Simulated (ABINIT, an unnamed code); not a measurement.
**CsHgF3 (Pm-3m): G0W0 on several meshes in ABINIT**

Aim: the GW shift of CsHgF3 (Pm-3m) against the k mesh.

Main program and level: ABINIT 10.8.3; LDA and many-body steps on it, plane waves.

This is a report of a sequence of runs, with most program output left out.

## 1. Starting point

It takes space group Pm-3m (No. 221, cubic). The conventional cell has a = 4.570 Å, b = 4.570 Å, c = 4.570 Å, α = 90.00°, β = 90.00°, γ = 90.00°. Nearest to Cs lie 12 F at 3.23 Å. Hg has 6 F at 2.29 Å nearest. Nearest to F lie 2 Hg at 2.29 Å and 4 Cs at 3.23 Å. Farther neighbours and most contacts between anions are not listed.

The cell and positions come from the Crystallography Open Database and are kept as given unless a step says otherwise. Spin-orbit coupling is left out unless a step names it.

## 2. Empty states on the mesh, 2×2×2 mesh, 198 bands

This step: ABINIT 10.8.3; DFT, LDA, plane waves, norm-conserving pseudopotentials.

The sums over transitions need many empty states on a uniform mesh; this step solves for them.

File run.abi:

```
acell 3*1.0 Angstrom
rprim 
  4.570000000000 0.000000000000 0.000000000000
  0.000000000000 4.570000000000 0.000000000000
  0.000000000000 0.000000000000 4.570000000000
ntypat 3
znucl 55 80 9
natom 5
typat 1 2 3 3 3
xred 
  0.000000000000 0.000000000000 0.000000000000
  0.500000000000 0.500000000000 0.500000000000
  0.000000000000 0.500000000000 0.500000000000
  0.500000000000 0.000000000000 0.500000000000
  0.500000000000 0.500000000000 0.000000000000
pp_dirpath "pseudos"
pseudos "Cs.upf, Hg.upf, F.upf"
ecut 36
ngkpt 2 2 2
nshiftk 1
shiftk 0 0 0
kptopt 1
chksymbreak 0
iscf -2
irdden 1
istwfk *1
nband 198
nbdbuf 18
tolwfr 1e-09
nstep 60
prtvol 0
indata_prefix "in"
outdata_prefix "out"
tmpdata_prefix "tmp"
```

Launch:

```sh
OMP_NUM_THREADS=1 mpirun -n 4 abinit run.abi > log
```

Run time: 66 s. Hardware: 4 MPI ranks of Arm Neoverse V1, shared host; peak memory 0.44 GiB.

This step gave:

```yaml
gap: 0.4452 eV
k_of_the_valence_top: 0.5, 0.5, 0
k_of_the_conduction_bottom: 0, 0, 0
least_direct_gap: 2.582 eV
k_points_computed: 4
lowest_point_of_the_top_converged_band_above_the_valence_top: 70.9586 eV
```

On this mesh the gap is 0.445 eV.

The density comes from a self-consistent run that is not shown.

## 3. Screening, 2×2×2 mesh, 88 bands, screening to 114.3 eV

The RPA dielectric matrix is built and inverted for each q.

This step: RPA screening on LDA, plane waves, norm-conserving pseudopotentials.

run.abi, as its differences from that of step 2:

```diff
@@ -23,10 +23,11 @@
 chksymbreak 0
-iscf -2
-irdden 1
 istwfk *1
-nband 198
-nbdbuf 18
-tolwfr 1e-09
-nstep 60
-prtvol 0
+occopt 1
+irdwfk 1
+optdriver 3
+nband 88
+ecuteps 4.2
+inclvkb 2
+awtr 1
+symchi 1
 indata_prefix "in"
```

Run time: 16 s. Hardware: 4 MPI ranks; peak memory 0.99 GiB; 63 s of CPU time.

Numbers from this step:

| Quantity | Value |
| --- | --- |
| ε∞ with local fields, on this mesh, along the program's q direction | 3.357 |
| the same without local fields | 3.603 |
| plasma frequency | 26.88 eV |
| plane waves in the screening matrix | 251 |

Local fields lower ε∞ by 7 %. On a Γ-centred mesh this coarse the value itself is usually too large, while a short band sum pulls it down.

## 4. 2×2×2

The self-energy is evaluated for the states that the input lists, and the levels follow from it, in one-shot runs by the linearised quasiparticle equation.

This step: G0W0 on LDA, plane waves, norm-conserving pseudopotentials.

run.abi, as its differences from that of step 3:

```diff
@@ -26,8 +26,17 @@
 irdwfk 1
-optdriver 3
+optdriver 4
 nband 88
+gwcalctyp 0
+ecutsigx 36
+symsigma 1
+nkptgw 2
+kptgw 
+  0.5000000000 0.5000000000 0.0000000000
+  0.0000000000 0.0000000000 0.0000000000
+bdgw 
+  23 27
+  23 28
 ecuteps 4.2
-inclvkb 2
-awtr 1
-symchi 1
+irdscr 1
+ppmodel 1
 indata_prefix "in"
```

Wall time 8.4 s (4 MPI ranks); peak memory 0.81 GiB.

Numbers from this step:

```
G0W0 gap on the points computed              : 2.372 eV
starting gap on the mesh                     : 0.4452 eV
k of the valence top                         : 0.5, 0.5, 0
k of the conduction bottom                   : 0, 0, 0
Z at the valence top                         : 0.791
Z at the conduction bottom                   : 0.841
least direct G0W0 gap on the computed points : 5.122 eV
```

The gap on the mesh goes from 0.45 eV to 2.37 eV, a correction of +1.93 eV.

## 5. Empty states on the mesh, 4×4×4 mesh, 96 bands

This step: DFT, LDA, plane waves, norm-conserving pseudopotentials.

run.abi, as its differences from that of step 4:

```diff
@@ -18,3 +18,3 @@
 ecut 36
-ngkpt 2 2 2
+ngkpt 4 4 4
 nshiftk 1
@@ -23,20 +23,10 @@
 chksymbreak 0
+iscf -2
+irdden 1
 istwfk *1
-occopt 1
-irdwfk 1
-optdriver 4
-nband 88
-gwcalctyp 0
-ecutsigx 36
-symsigma 1
-nkptgw 2
-kptgw 
-  0.5000000000 0.5000000000 0.0000000000
-  0.0000000000 0.0000000000 0.0000000000
-bdgw 
-  23 27
-  23 28
-ecuteps 4.2
-irdscr 1
-ppmodel 1
+nband 96
+nbdbuf 8
+tolwfr 1e-09
+nstep 60
+prtvol 0
 indata_prefix "in"
```

The job ended after 66 s (4 MPI ranks; peak memory 0.41 GiB; 4.4 min of CPU time).

This step gave:

| Property | Result |
| --- | --- |
| gap | 0.4449 eV |
| k of the valence top | 0.5, 0.5, 0.25 |
| k of the conduction bottom | 0, 0, 0 |
| least direct gap | 2.582 eV |
| k points computed | 10 |
| lowest point of the top converged band, above the valence top | 37.40 eV |

On this mesh the gap is 0.445 eV.

## 6. Screening, 4×4×4 mesh, 88 bands, screening to 114.3 eV

This step: RPA screening on LDA, plane waves, norm-conserving pseudopotentials.

run.abi, as its differences from that of step 5:

```diff
@@ -23,10 +23,11 @@
 chksymbreak 0
-iscf -2
-irdden 1
 istwfk *1
-nband 96
-nbdbuf 8
-tolwfr 1e-09
-nstep 60
-prtvol 0
+occopt 1
+irdwfk 1
+optdriver 3
+nband 88
+ecuteps 4.2
+inclvkb 2
+awtr 1
+symchi 1
 indata_prefix "in"
```

The job ended after 82 s (4 MPI ranks; peak memory 1.5 GiB).

This step gave:

```
ε∞ with local fields, on this mesh, along the program's q direction : 3.308
the same without local fields                                       : 3.544
plasma frequency                                                    : 26.88 eV
plane waves in the screening matrix                                 : 251
```

## 7. 4×4×4

This step: G0W0 on LDA, plane waves, norm-conserving pseudopotentials.

run.abi, as its differences from that of step 6:

```diff
@@ -26,8 +26,17 @@
 irdwfk 1
-optdriver 3
+optdriver 4
 nband 88
+gwcalctyp 0
+ecutsigx 36
+symsigma 1
+nkptgw 2
+kptgw 
+  0.5000000000 0.5000000000 0.2500000000
+  0.0000000000 0.0000000000 0.0000000000
+bdgw 
+  24 28
+  23 28
 ecuteps 4.2
-inclvkb 2
-awtr 1
-symchi 1
+irdscr 1
+ppmodel 1
 indata_prefix "in"
```

It took 19 s on 4 MPI ranks; peak memory 1.4 GiB; 75 s of CPU time.

This step gave:

```
G0W0 gap on the points computed              : 2.444 eV
starting gap on the mesh                     : 0.4449 eV
k of the valence top                         : 0.5, 0.5, 0.25
k of the conduction bottom                   : 0, 0, 0
Z at the valence top                         : 0.791
Z at the conduction bottom                   : 0.844
least direct G0W0 gap on the computed points : 5.139 eV
```

Against G0W0 in ABINIT (2×2×2 mesh, 88 bands, screening to 114.3 eV, Godby-Needs plasmon pole), the gap moves by +0.072 eV.

## 8. Side by side

Times are wall times on 4 MPI ranks of Arm Neoverse V1, shared host, good to a factor of about two. A run's time includes the screening step that it read.

```
  run   mesh  bands  screening cutoff (eV)  DFT gap (eV)  gap on the mesh (eV)  direct (eV)  ε∞ used     time
2×2×2  2×2×2     88                  114.3         0.445                 2.372        5.122     3.36     24 s
4×4×4  4×4×4     88                  114.3         0.445                 2.444        5.139     3.31  1.7 min
```

## 9. Outcome

```json
{"2×2×2": "2.372 eV", "4×4×4": "2.444 eV", "known limits": "not at the basis limit; d shell near the gap, gap tends to lie low; no spin-orbit coupling; coarse k mesh"}
```

What this shows: 4×4×4: +0.072 eV against 2×2×2. Bands and cutoff are finite, so the gap is not at the basis limit. The miss can reach some tenths of an eV and take either sign; the mesh is an error of its own. In the G0W0 runs levels were corrected at 2 k points alone, so a gap called «on the mesh» is the least over those, and an edge elsewhere would be missed. The 2×2×2 mesh is coarse for this cell, which bears on the long-range parts of exchange and screening. This is the ideal cubic cell; many perovskites, halides above all, are cubic only on average, and local tilts or off-centring can widen the gap. A d shell, filled or nearly so, lies near the gap. One-shot GW converges very slowly in bands there, not always from below, and on a semilocal start the gap tends to come out low; starts rich in exact exchange can overshoot instead. The many-body steps are scalar-relativistic: spin-orbit coupling is not in them.

[Paths, hosts, dates, memory and timing lines, banners, echoed tables and standing remarks are left out of the program output.]

[Logs are printed without paths, hosts, clocks, repeated set-up lines and the standing remarks that a program may print on its own settings, such as how far it seeks lower states.]

[Runs of the session that timed out or met a known fault of the program may be left out.]

[Hosts, paths, dates, database ids (printed as entryN), source tags and the programs' standing remarks are cut or masked in the printed files.]

[G0W0 gaps are taken among the corrected bands and points alone; a level outside them can change the order at an edge.]

[Where the unnamed code stands beside ABINIT at settings called matched, ABINIT's density can come from a denser mesh and the files from another edition; pairs whose starting gaps differed by over 0.03 eV were left out, so agreement reads better than it is.]
